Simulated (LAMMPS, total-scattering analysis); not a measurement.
## From S(Q) to neighbour shells

The sample: liquid mixture of acetone and H2O (70 acetone and 20 H2O; C 27.6, O 11.8, H 60.5 atom %) at 300 K, fixed volume, ρ₀ = 0.0831 Å⁻³. The data come from classical molecular dynamics (LAMMPS): MMFF94-type bonds, angles, torsions and radii, charges as in the data file (Halgren, J. Comput. Chem. 17, 490 (1996)) in harmonic and 12-6 forms; SPC/E water (Berendsen, Grigera and Straatsma, J. Phys. Chem. 91, 6269 (1987)). The average runs over 8.0 ps of 760 atoms. It is a liquid; how it was made: 70 acetone, 20 H2O placed at random, at 0.804 g/cm^3.

S(Q) is the Faber–Ziman total, Σ ci cj fi fj (Sij − 1)/⟨f⟩² + 1. Below 4 Å⁻¹ the partials are summed on the cell's own reciprocal vectors (from 0.30 Å⁻¹) and folded with a Gaussian of σ = 0.07 Å⁻¹; above it they are transforms of g(r) out to 10.4 Å, tapered over the last 40 %. X-rays take neutral-atom form factors, neutrons coherent lengths (C 6.6472, O 5.8037, H 6.6681 fm). Hydrogen is taken as deuterium. G(r) = 4πrρ₀[g(r) − 1] carries the resolution of a Lorch-windowed transform up to 20 Å⁻¹. The patterns are simulated, not measured. Fixed charges and no polarisation: packing, hydrogen bonds, ion pairing where there are ions, and mobility carry the force field's bias.

| Q (Å⁻¹) | X-ray | neutron |
| --- | --- | --- |
| 0.6 | -0.23 | 0.36 |
| 0.9 | 0.33 | 0.56 |
| 1.2 | 1.65 | 1.19 |
| 1.5 | 2.76 | 2.00 |
| 1.8 | 1.34 | 1.34 |
| 2.1 | 0.96 | 1.13 |
| 2.4 | 0.87 | 1.01 |
| 2.7 | 0.83 | 0.86 |
| 3.0 | 0.82 | 0.79 |
| 3.3 | 0.87 | 0.80 |
| 3.6 | 0.75 | 0.82 |
| 3.9 | 0.57 | 0.82 |
| 4.2 | 0.51 | 0.82 |
| 4.5 | 0.60 | 0.83 |
| 4.8 | 0.81 | 0.86 |
| 5.1 | 1.09 | 0.89 |
| 5.4 | 1.34 | 0.93 |
| 5.7 | 1.45 | 0.96 |
| 6.0 | 1.39 | 1.01 |
| 6.3 | 1.23 | 1.06 |
| 6.6 | 1.04 | 1.11 |
| 6.9 | 0.87 | 1.13 |
| 7.2 | 0.78 | 1.14 |
| 7.5 | 0.81 | 1.15 |
| 7.8 | 0.90 | 1.14 |
| 8.1 | 0.98 | 1.10 |
| 8.4 | 1.03 | 1.05 |
| 8.7 | 1.03 | 1.00 |
| 9.0 | 1.02 | 0.96 |
| 9.3 | 0.99 | 0.92 |
| 9.6 | 0.96 | 0.90 |
| 9.9 | 0.98 | 0.88 |
| 10.2 | 1.00 | 0.89 |
| 10.5 | 1.04 | 0.90 |
| 10.8 | 1.06 | 0.92 |
| 11.1 | 1.05 | 0.95 |
| 11.4 | 1.02 | 0.99 |
| 11.7 | 0.98 | 1.03 |
| 12.0 | 0.95 | 1.06 |

G(r):

| r (Å) | X-ray | neutron |
| --- | --- | --- |
| 0.6 | -0.51 | -0.58 |
| 0.7 | -0.36 | -0.77 |
| 0.8 | -0.34 | -0.86 |
| 0.9 | -0.49 | 0.14 |
| 1.0 | 0.04 | 2.18 |
| 1.1 | 1.37 | 3.15 |
| 1.2 | 2.35 | 1.79 |
| 1.3 | 2.47 | -0.12 |
| 1.4 | 2.54 | -0.76 |
| 1.5 | 2.44 | -0.48 |
| 1.6 | 0.92 | -0.04 |
| 1.7 | -1.36 | 0.33 |
| 1.8 | -2.35 | 0.30 |
| 1.9 | -2.01 | -0.17 |
| 2.0 | -1.81 | -0.46 |
| 2.1 | -1.84 | -0.31 |
| 2.2 | -0.84 | -0.34 |
| 2.3 | 1.00 | -0.69 |
| 2.4 | 2.00 | -0.80 |
| 2.5 | 1.40 | -0.59 |
| 2.6 | -0.07 | -0.49 |
| 2.7 | -1.18 | -0.57 |
| 2.8 | -1.60 | -0.62 |
| 2.9 | -1.68 | -0.59 |
| 3.0 | -1.61 | -0.52 |
| 3.1 | -1.44 | -0.44 |
| 3.2 | -1.24 | -0.38 |
| 3.3 | -1.07 | -0.35 |
| 3.4 | -0.87 | -0.29 |
| 3.5 | -0.67 | -0.23 |
| 3.6 | -0.52 | -0.18 |
| 3.7 | -0.41 | -0.13 |
| 3.8 | -0.30 | -0.07 |
| 3.9 | -0.21 | -0.03 |
| 4.0 | -0.11 | 0.01 |
| 4.1 | 0.00 | 0.07 |
| 4.2 | 0.05 | 0.11 |
| 4.3 | 0.06 | 0.10 |
| 4.4 | 0.07 | 0.08 |
| 4.5 | 0.11 | 0.08 |
| 4.6 | 0.17 | 0.10 |
| 4.7 | 0.25 | 0.13 |
| 4.8 | 0.33 | 0.19 |
| 4.9 | 0.41 | 0.25 |
| 5.0 | 0.47 | 0.29 |
| 5.1 | 0.47 | 0.29 |
| 5.2 | 0.43 | 0.27 |
| 5.3 | 0.42 | 0.25 |
| 5.4 | 0.47 | 0.25 |
| 5.5 | 0.51 | 0.25 |
| 5.6 | 0.52 | 0.25 |
| 5.7 | 0.53 | 0.23 |
| 5.8 | 0.53 | 0.21 |
| 5.9 | 0.49 | 0.20 |
| 6.0 | 0.40 | 0.17 |

**Question.** Which pairs make the maxima of G(r) below 4.5 Å, and what can the data say of the number of neighbours?

Each pair enters with the weight ci cj fi fj (2 − δij)/⟨f⟩², taking f = Z for X-rays at Q = 0: H–H 0.04 / 0.38; C–H 0.19 / 0.34; C–O 0.30 / 0.06; C–C 0.27 / 0.08; O–H 0.11 / 0.13; O–O 0.09 / 0.01 (X-ray / neutron).

| radiation | maximum (Å) | G (Å⁻²) | pairs that make it (share of the curvature of G, each pair at the same resolution) |
| --- | --- | --- | --- |
| X-ray | 1.44 | 2.60 | C–C 100 %, merged with C–O at 1.22 Å, share not resolved |
| X-ray | 2.41 | 2.04 | C–O 100 % |
| neutron | 1.09 | 3.17 | C–H 95 % |
| neutron | 1.75 | 0.39 | H–H 97 %, merged with C–C at 1.50 Å, share not resolved |

The first shell (O–H, 1.00 Å) shares its range with C–H (1.09 Å), C–O (1.22 Å) and C–C (1.50 Å), so its area is a weighted sum. The maxima can be assigned, but 2 totals can't separate 6 partials, so the counts below come from the model itself.

From the coordinates:

```
pair  first peak (Å)  g there  first minimum (Å)  g there                neighbours               kind
 O–H            1.00     10.8               1.24     0.00  0.4 H per O, 0.1 O per H   within molecules
 C–H            1.09     28.1               1.40     0.00  2.0 H per C, 0.9 C per H   within molecules
 C–O            1.22     23.6               1.58     0.00  0.3 O per C, 0.8 C per O   within molecules
 C–C            1.50     20.8               1.90     0.00                       1.3   within molecules
 H–H            1.78      5.5               2.06     0.13                       1.9   within molecules
 O–O            2.66      2.6               3.22     0.21                       0.9  between molecules
```

Distances within molecules give the sharpest pair functions, and with hydrogen they rule the neutron S(Q) at high Q: O–H 1.00 Å, C–H 1.09 Å, C–O 1.22 Å, C–C 1.50 Å and H–H 1.78 Å (first peaks only). Between molecules or ions, shells with a clear end include O–O at 2.66 Å (0.9 O per O). On the last frame 100 % of the H on O, N or F point at an acceptor of another molecule or at an anion within hydrogen-bond range (2.35 Å to O, N, F; 2.85 Å to Cl, Br, I).

Run time: 2.2 min on 1 thread of Arm Neoverse V1, shared host (LAMMPS, dynamics of 48300 steps in all, H46C21O9, 760 atoms).

[Logs are printed without paths, hosts, clocks, repeated set-up lines and the standing remarks that a program may print on its own settings, such as how far it seeks lower states.]
